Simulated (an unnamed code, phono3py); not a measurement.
## BAs (F-43m): thermal conductivity with phono3py

Aim: with force constants in hand, see how mesh, solver, isotopes and boundaries change the conductivity of BAs.

Experimental results on record:
- thermal conductivity 1160 W/m/K near room temperature (given in “Boron isotope effect on the thermal conductivity of boron arsenide single crystals”, 2019, arxiv:1910.02152)
- thermal conductivity 1000 W/m/K near room temperature (given in “Thermal expansion coefficient and lattice anharmonicity of cubic boron arsenide”, 2019, arxiv:1903.01668)

Main program and level: the unnamed code and phono3py 4.10.0; DFT LDA, scalar-relativistic, plane waves, PAW, in the first sound run; inputs show where later runs differ.

## 1. The structure

Symmetry: F-43m, No. 216, cubic system. Conventional cell: a = 4.732 Å, b = 4.732 Å, c = 4.732 Å, α = 90.00°, β = 90.00°, γ = 90.00°. B has 4 As at 2.05 Å nearest. Nearest to As lie 4 B at 2.05 Å. Farther neighbours are not listed.

## 2. The earlier run that gave the force constants

Input file input.yaml:

```yaml
crystal:
  lattice:
    - [0.0, 2.3660419825, 2.3660419825]
    - [2.3660419825, 0.0, 2.3660419825]
    - [2.3660419825, 2.3660419825, 0.0]
  atoms:
    - { symbol: B, position: [0.0, 0.0, 0.0] }
    - { symbol: As, position: [0.25, 0.25, 0.25] }
kpoints:
  mp_grid: { grid: [8, 8, 8] }
hamiltonian:
  xc: lda
scf:
  occupations: { method: fixed }
output:
  eigenvalues: true
phonons:
  method: fd
  dielectric: true
  supercell: [4, 4, 4]
  temperatures: { t_max: 1000, t_step: 50 }
  qpath:
    path:
      - [[0.0, 0.0, 0.0], [0.5, 0.0, 0.5], [0.5, 0.25, 0.75], [0.375, 0.375, 0.75], [0.0, 0.0, 0.0], [0.5, 0.5, 0.5], [0.625, 0.25, 0.625], [0.5, 0.25, 0.75], [0.5, 0.5, 0.5], [0.375, 0.375, 0.75]]
      - [[0.625, 0.25, 0.625], [0.5, 0.0, 0.5]]
    npoints: 10
  third_order: { supercell: [4, 4, 4], pair_cutoff: 5.307 }
  lattice_thermal_conductivity:
    qmesh: [23, 23, 23]
    temperatures: [100.0, 150.0, 200.0, 300.0, 400.0, 500.0, 600.0, 800.0]
    isotope_mass_variance: [{ species: As, variance: 0.0 }, { species: B, variance: 0.001354 }]
    solution: relaxation_time
```

Command:

```sh
$ dft run input.yaml --threads 18 --pin off --max-ram 92160MiB --backend cuda --events-out ev --progress --plain --runs-dir out
```

It took 5.4 min on 1 × NVIDIA GB200 with 18 threads of Arm Neoverse V2, shared host; peak memory 4.7 GiB; 51 min of CPU time.

Numbers from this step:

- highest frequency: 740.7 cm⁻¹
- κ at 300 K (relaxation time): 1070 W/m/K
- dipole term: run
- third-order blocks: 2102

## 3. Relaxation-time solution

The base run: each mode relaxes on its own with natural isotopes, and rates are split into normal and umklapp parts.

This step: DFT LDA, scalar-relativistic, plane waves, PAW; phono3py on the unnamed code's force constants (phono3py 4.10.0).

Input file phono3py.yaml:

```yaml
phono3py:
  version: "4.10.0"
  frequency_unit_conversion_factor: 15.633302
  symmetry_tolerance: 1.00000e-05

physical_unit:
  atomic_mass: "AMU"
  length: "angstrom"

space_group:
  type: "F-43m"
  number: 216
  Hall_symbol: "F -4 2 3"

primitive_matrix:
- [  1.000000000000000,  0.000000000000000,  0.000000000000000 ]
- [  0.000000000000000,  1.000000000000000,  0.000000000000000 ]
- [  0.000000000000000,  0.000000000000000,  1.000000000000000 ]

supercell_matrix:
- [   4,   0,   0 ]
- [   0,   4,   0 ]
- [   0,   0,   4 ]

# [primitive_cell block left out]
unit_cell:
  lattice:
  - [     0.000000000000000,     2.366041982500000,     2.366041982500000 ] # a
  - [     2.366041982500000,     0.000000000000000,     2.366041982500000 ] # b
  - [     2.366041982500000,     2.366041982500000,     0.000000000000000 ] # c
  points:
  - symbol: B # 1
    coordinates: [  0.000000000000000,  0.000000000000000,  0.000000000000000 ]
    mass: 10.810000
    reduced_to: 1
  - symbol: As # 2
    coordinates: [  0.250000000000000,  0.250000000000000,  0.250000000000000 ]
    mass: 74.921595
    reduced_to: 2

# [supercell block left out]
phonon_supercell_matrix:
- [   4,   0,   0 ]
- [   0,   4,   0 ]
- [   0,   0,   4 ]

# [phonon_primitive_cell block left out]
# [phonon_supercell block left out]
nac:
  born_effective_charge:
  - # 1 (B)
    - [ -0.539462000504067,  0.000000000000000,  0.000000000000000 ]
    - [  0.000000000000000, -0.539462000504067,  0.000000000000000 ]
    - [  0.000000000000000,  0.000000000000000, -0.539462000504067 ]
  - # 2 (As)
    - [  0.539462000504067,  0.000000000000000,  0.000000000000000 ]
    - [  0.000000000000000,  0.539462000504067,  0.000000000000000 ]
    - [  0.000000000000000,  0.000000000000000,  0.539462000504067 ]
  dielectric_constant:
    - [  9.661073176460462,  0.000000000000000,  0.000000000000000 ]
    - [  0.000000000000000,  9.661073176460464,  0.000000000000000 ]
    - [  0.000000000000000,  0.000000000000000,  9.661073176460459 ]
  unit_conversion_factor: 14.399645
```

Command:

```sh
$ phono3py phono3py.yaml --mesh 23 23 23 --br --isotope --nu --ts 100 150 200 300 400 500 600 800
```

Log:

```text
Rust backend (phonors) using rayon (8 threads).
Running in phono3py.load mode.
Spglib version 2.8.0
----------------------------- General settings -----------------------------
Run mode: conductivity-RTA
HDF5 data compression filter: gzip
Crystal structure was read from "phono3py.yaml".
Supercell (dim): [4 4 4]
Phonon supercell (dim-fc2): [4 4 4]
Primitive matrix:
  [1. 0. 0.]
  [0. 1. 0.]
  [0. 0. 1.]
Spacegroup: F-43m (216)
Use -v option to watch primitive cell, unit cell, and supercell structures.
NAC parameters were read from "phono3py.yaml".
fc3 was read from "fc3.hdf5".
fc2 was read from "fc2.hdf5".
----------------------------- Force constants ------------------------------
Max drift of fc3: 0.00060000 (xyz) 0.00060000 (xyz) 0.00060000 (xyz)
Max drift of fc2: 0.00070000 (xx) 0.00070000 (xx)
--------------------------- Calculation settings ---------------------------
Non-analytical term correction (NAC): True
NAC unit conversion factor:  14.39964
BZ integration: Tetrahedron-method
Temperature:  100.0  150.0  200.0  300.0  400.0 ... 800.0
Cutoff frequency: 0.01
Mesh sampling: [ 23 23 23 ]
Generating grid system ... [ 23 23 23 ]
fc3-r2q-transformation over three atoms: True
========================== Warning ==========================
 Phonon frequency of band index 1 at Gamma is calculated to be 0.041358.
 But this frequency is forced to be zero.
=============================================================
========================== Warning ==========================
 Phonon frequency of band index 2 at Gamma is calculated to be 0.041358.
 But this frequency is forced to be zero.
=============================================================
========================== Warning ==========================
 Phonon frequency of band index 3 at Gamma is calculated to be 0.041358.
 But this frequency is forced to be zero.
=============================================================
--------------------------- Phonon calculations ----------------------------
Use NAC by Gonze et al. (no real space sum in current implementation)
  PRB 50, 13035(R) (1994), PRB 55, 10355 (1997)
  G-cutoff distance: 1.39, Number of G-points: 307, Lambda: 0.45
Running harmonic phonon calculations...
-------------------- Lattice thermal conductivity (RTA) --------------------
Running heat capacity calculations...
Running velocity calculations...
Running isotope scattering calculations with tetrahedron method...
======================= Grid point 0 (1/364) =======================
q-point: ( 0.00  0.00  0.00)
Boundary mean free path (millimeter): 1000.000
Mass variance parameters: 1.35e-03 0.00e+00
Number of triplets: 364
Frequency     group velocity (x, y, z)     |gv|
   0.041   (   0.000    0.000    0.000)    0.000
   0.041   (   0.000    0.000   -0.000)    0.000
   0.041   (   0.000    0.000    0.000)    0.000
  20.995   (   0.000    0.000   -0.000)    0.000
  20.995   (   0.000    0.000    0.000)    0.000
  20.995   (  -0.000    0.000    0.000)    0.000
======================= Grid point 1 (2/364) =======================
q-point: ( 0.04  0.00  0.00)
Boundary mean free path (millimeter): 1000.000
Mass variance parameters: 1.35e-03 0.00e+00
Number of triplets: 1156
Frequency     group velocity (x, y, z)     |gv|
   0.703   ( -25.143   25.143   25.143)   43.549
   0.703   ( -25.143   25.143   25.143)   43.549
   1.274   ( -45.951   45.951   45.951)   79.590
  20.973   (   1.557   -1.557   -1.557)    2.696
  20.973   (   1.557   -1.557   -1.557)    2.696
  21.129   (  -0.520    0.520    0.520)    0.900
[361 grid points left out]
======================= Grid point 2943 (364/364) =======================
q-point: (-0.26  0.48  0.22)
Boundary mean free path (millimeter): 1000.000
Mass variance parameters: 1.35e-03 0.00e+00
Number of triplets: 3180
Frequency     group velocity (x, y, z)     |gv|
   6.712   (   7.652    2.983   -0.000)    8.213
   7.701   (  -2.547   16.851   -0.000)   17.042
   8.047   (   1.393  -17.658    0.000)   17.713
  18.905   (   0.501   -0.284   -0.000)    0.576
  19.245   (  -2.450    0.059    0.000)    2.451
  21.497   (  -0.020   -1.721    0.000)    1.721
=================== End of collection of collisions ===================
----------- Thermal conductivity (W/m-k) with tetrahedron method -----------
#  T(K)        xx         yy         zz         yz         xz         xy
  100.0    2189.822   2189.822   2189.822     -0.000      0.000      0.000
  150.0    1770.600   1770.600   1770.600     -0.000      0.000      0.000
  200.0    1462.437   1462.437   1462.437     -0.000      0.000      0.000
  300.0    1067.872   1067.872   1067.872     -0.000      0.000      0.000
  400.0     836.439    836.439    836.439     -0.000      0.000      0.000
  500.0     686.353    686.353    686.353     -0.000      0.000      0.000
  600.0     581.568    581.568    581.568     -0.000      0.000      0.000
  800.0     445.237    445.237    445.237     -0.000      0.000      0.000

Thermal conductivity related properties were written into
"kappa-m232323.hdf5".
Summary of calculation was written in "phono3py.yaml".
```

Run time: 5.4 min. Hardware: 8 threads; peak memory 0.1 GiB; 43 min of CPU time.

Numbers from this step:

| Item | Value |
| --- | --- |
| κ at 300 K | 1068 W/m/K |
| κ xx, yy, zz at 300 K | 1068, 1068, 1068 W/m/K |
| normal share of three-phonon scattering at 300 K | 0.828 |

W/m/K. Kappa, by row:

| T (K) | xx | yy | zz | yz | xz | xy |
| --- | --- | --- | --- | --- | --- | --- |
| 100 | 2190 | 2190 | 2190 | 0 | 0 | 0 |
| 150 | 1771 | 1771 | 1771 | 0 | 0 | 0 |
| 200 | 1462 | 1462 | 1462 | 0 | 0 | 0 |
| 300 | 1068 | 1068 | 1068 | 0 | 0 | 0 |
| 400 | 836.4 | 836.4 | 836.4 | 0 | 0 | 0 |
| 500 | 686.4 | 686.4 | 686.4 | 0 | 0 | 0 |
| 600 | 581.6 | 581.6 | 581.6 | 0 | 0 | 0 |
| 800 | 445.2 | 445.2 | 445.2 | 0 | 0 | 0 |

Table of lattice thermal conductivity, xx by temperature:

| temperature (K) | lattice thermal conductivity, xx (W/m/K) |
| --- | --- |
| 100 | 2190 |
| 150 | 1771 |
| 200 | 1462 |
| 300 | 1068 |
| 400 | 836 |
| 500 | 686 |
| 600 | 582 |
| 800 | 445 |

Mean scattering rate at 300 K against frequency:

| frequency (THz) | normal (1/ps) | umklapp (1/ps) |
| --- | --- | --- |
| 0.46 | 7.9e-4 | 3.5e-5 |
| 1.39 | 0.00311 | 3.0e-4 |
| 2.32 | 0.0083 | 0.00216 |
| 3.24 | 0.00669 | 8.8e-4 |
| 4.17 | 0.00413 | 7.9e-4 |
| 5.09 | 0.00264 | 4.4e-4 |
| 6.02 | 0.00197 | 3.2e-4 |
| 6.95 | 0.00308 | 1.9e-4 |
| 7.87 | 0.00925 | 7.5e-4 |
| 8.80 | 0.0101 | 0.00289 |
| 9.73 | 0.0131 | 0.00648 |
| 10.65 | - | - |
| 11.58 | - | - |
| 12.50 | - | - |
| 13.43 | - | - |
| 14.36 | - | - |
| 15.28 | - | - |
| 16.21 | - | - |
| 17.14 | - | - |
| 18.06 | - | - |
| 18.99 | 0.0267 | 0.014 |
| 19.91 | 0.0131 | 0.00154 |
| 20.84 | 0.00795 | 5.7e-8 |
| 21.77 | 0.0577 | 0.0226 |

The base value at 300 K is 1068 W/(m K).

The lattice thermal conductivity, xx is 1068 W/m/K at 300 K, going as T^-0.9 above 200 K.

## 4. Two programs, one set of constants

This step: DFT LDA, scalar-relativistic, plane waves, PAW (unnamed code).

The unnamed code's figure includes its coherence part. Comparison, by row:

| T (K) | unnamed-code RTA (W/m/K) | phono3py RTA (W/m/K) | difference (%) |
| --- | --- | --- | --- |
| 100 | 2201 | 2190 | -0.5 |
| 150 | 1776 | 1771 | -0.28 |
| 200 | 1466 | 1462 | -0.27 |
| 300 | 1070 | 1068 | -0.19 |
| 400 | 837.8 | 836.4 | -0.17 |
| 500 | 687.4 | 686.4 | -0.15 |
| 600 | 582.4 | 581.6 | -0.14 |
| 800 | 445.9 | 445.2 | -0.16 |

## 5. Without isotopes, third order supercell 4×4×4, supercell 4×4×4

Leaving out the isotope term shows how much the natural mass disorder scatters.

This step: DFT LDA, scalar-relativistic, plane waves, PAW; phono3py on the unnamed code's force constants (phono3py 4.10.0).

phono3py.yaml is that of step 3.

Command:

```sh
$ phono3py phono3py.yaml --mesh 23 23 23 --br --ts 100 150 200 300 400 500 600 800
```

Log:

```text
[banner, memory and clock lines left out]
Rust backend (phonors) using rayon (8 threads).
Running in phono3py.load mode.
Spglib version 2.8.0
----------------------------- General settings -----------------------------
Run mode: conductivity-RTA
HDF5 data compression filter: gzip
Crystal structure was read from "phono3py.yaml".
Supercell (dim): [4 4 4]
Phonon supercell (dim-fc2): [4 4 4]
Primitive matrix:
  [1. 0. 0.]
  [0. 1. 0.]
  [0. 0. 1.]
Spacegroup: F-43m (216)
Use -v option to watch primitive cell, unit cell, and supercell structures.
NAC parameters were read from "phono3py.yaml".
fc3 was read from "fc3.hdf5".
fc2 was read from "fc2.hdf5".
----------------------------- Force constants ------------------------------
Max drift of fc3: 0.00060000 (xyz) 0.00060000 (xyz) 0.00060000 (xyz)
Max drift of fc2: 0.00070000 (xx) 0.00070000 (xx)
--------------------------- Calculation settings ---------------------------
Non-analytical term correction (NAC): True
NAC unit conversion factor:  14.39964
BZ integration: Tetrahedron-method
Temperature:  100.0  150.0  200.0  300.0  400.0 ... 800.0
Cutoff frequency: 0.01
Mesh sampling: [ 23 23 23 ]
Generating grid system ... [ 23 23 23 ]
fc3-r2q-transformation over three atoms: True
========================== Warning ==========================
 Phonon frequency of band index 1 at Gamma is calculated to be 0.041358.
 But this frequency is forced to be zero.
========================== Warning ==========================
 Phonon frequency of band index 2 at Gamma is calculated to be 0.041358.
 But this frequency is forced to be zero.
========================== Warning ==========================
 Phonon frequency of band index 3 at Gamma is calculated to be 0.041358.
 But this frequency is forced to be zero.
--------------------------- Phonon calculations ----------------------------
  PRB 50, 13035(R) (1994), PRB 55, 10355 (1997)
  G-cutoff distance: 1.39, Number of G-points: 307, Lambda: 0.45
Running harmonic phonon calculations...
-------------------- Lattice thermal conductivity (RTA) --------------------
Running heat capacity calculations...
Running velocity calculations...
======================= Grid point 0 (1/364) =======================
q-point: ( 0.00  0.00  0.00)
Boundary mean free path (millimeter): 1000.000
Number of triplets: 364
Frequency     group velocity (x, y, z)     |gv|
   0.041   (   0.000    0.000    0.000)    0.000
   0.041   (   0.000    0.000   -0.000)    0.000
   0.041   (   0.000    0.000    0.000)    0.000
  20.995   (   0.000    0.000   -0.000)    0.000
  20.995   (   0.000    0.000    0.000)    0.000
  20.995   (  -0.000    0.000    0.000)    0.000
======================= Grid point 1 (2/364) =======================
q-point: ( 0.04  0.00  0.00)
Boundary mean free path (millimeter): 1000.000
Number of triplets: 1156
Frequency     group velocity (x, y, z)     |gv|
   0.703   ( -25.143   25.143   25.143)   43.549
   0.703   ( -25.143   25.143   25.143)   43.549
   1.274   ( -45.951   45.951   45.951)   79.590
  20.973   (   1.557   -1.557   -1.557)    2.696
  20.973   (   1.557   -1.557   -1.557)    2.696
  21.129   (  -0.520    0.520    0.520)    0.900
[361 grid points left out]
======================= Grid point 2943 (364/364) =======================
q-point: (-0.26  0.48  0.22)
Boundary mean free path (millimeter): 1000.000
Number of triplets: 3180
Frequency     group velocity (x, y, z)     |gv|
   6.712   (   7.652    2.983   -0.000)    8.213
   7.701   (  -2.547   16.851   -0.000)   17.042
   8.047   (   1.393  -17.658    0.000)   17.713
  18.905   (   0.501   -0.284   -0.000)    0.576
  19.245   (  -2.450    0.059    0.000)    2.451
  21.497   (  -0.020   -1.721    0.000)    1.721
=================== End of collection of collisions ===================
----------- Thermal conductivity (W/m-k) with tetrahedron method -----------
#  T(K)        xx         yy         zz         yz         xz         xy
  100.0    3181.311   3181.311   3181.311     -0.000      0.000      0.000
  150.0    2317.920   2317.920   2317.920     -0.000      0.000      0.000
  200.0    1819.474   1819.474   1819.474     -0.000      0.000      0.000
  300.0    1270.557   1270.557   1270.557     -0.000      0.000      0.000
  400.0     974.751    974.751    974.751     -0.000      0.000      0.000
  500.0     789.550    789.550    789.550     -0.000      0.000      0.000
  600.0     662.848    662.848    662.848     -0.000      0.000      0.000
  800.0     501.073    501.073    501.073     -0.000      0.000      0.000

Thermal conductivity related properties were written into
"kappa-m232323.hdf5".
Summary of calculation was written in "phono3py.yaml".
```

It took 5.4 min on 8 threads; peak memory 0.11 GiB; 43 min of CPU time.

Numbers from this step:

* κ at 300 K: 1271 W/m/K
* κ xx, yy, zz at 300 K: 1271, 1271, 1271 W/m/K

W/m/K. Kappa, by row:

| T (K) | xx | yy | zz | yz | xz | xy |
| --- | --- | --- | --- | --- | --- | --- |
| 100 | 3181 | 3181 | 3181 | 0 | 0 | 0 |
| 150 | 2318 | 2318 | 2318 | 0 | 0 | 0 |
| 200 | 1819 | 1819 | 1819 | 0 | 0 | 0 |
| 300 | 1271 | 1271 | 1271 | 0 | 0 | 0 |
| 400 | 974.8 | 974.8 | 974.8 | 0 | 0 | 0 |
| 500 | 789.5 | 789.5 | 789.5 | 0 | 0 | 0 |
| 600 | 662.8 | 662.8 | 662.8 | 0 | 0 | 0 |
| 800 | 501.1 | 501.1 | 501.1 | 0 | 0 | 0 |

κ at 300 K goes from 1068 in the base run to 1271 W/(m K).

(Continued in part 2 of 3.)

[Logs are printed without paths, hosts, clocks, repeated set-up lines and the standing remarks that a program may print on its own settings, such as how far it seeks lower states.]

[Hosts, paths, dates, database ids (printed as entryN), source tags and the programs' standing remarks are cut or masked in the printed files.]

[A step with changed settings may run another functional than the one named; its input shows which.]

[Pressures of single members of a volume series are the stress at the run's cutoff; with an incomplete basis they can lie off −dE/dV of the same runs, and they are not shown converged.]
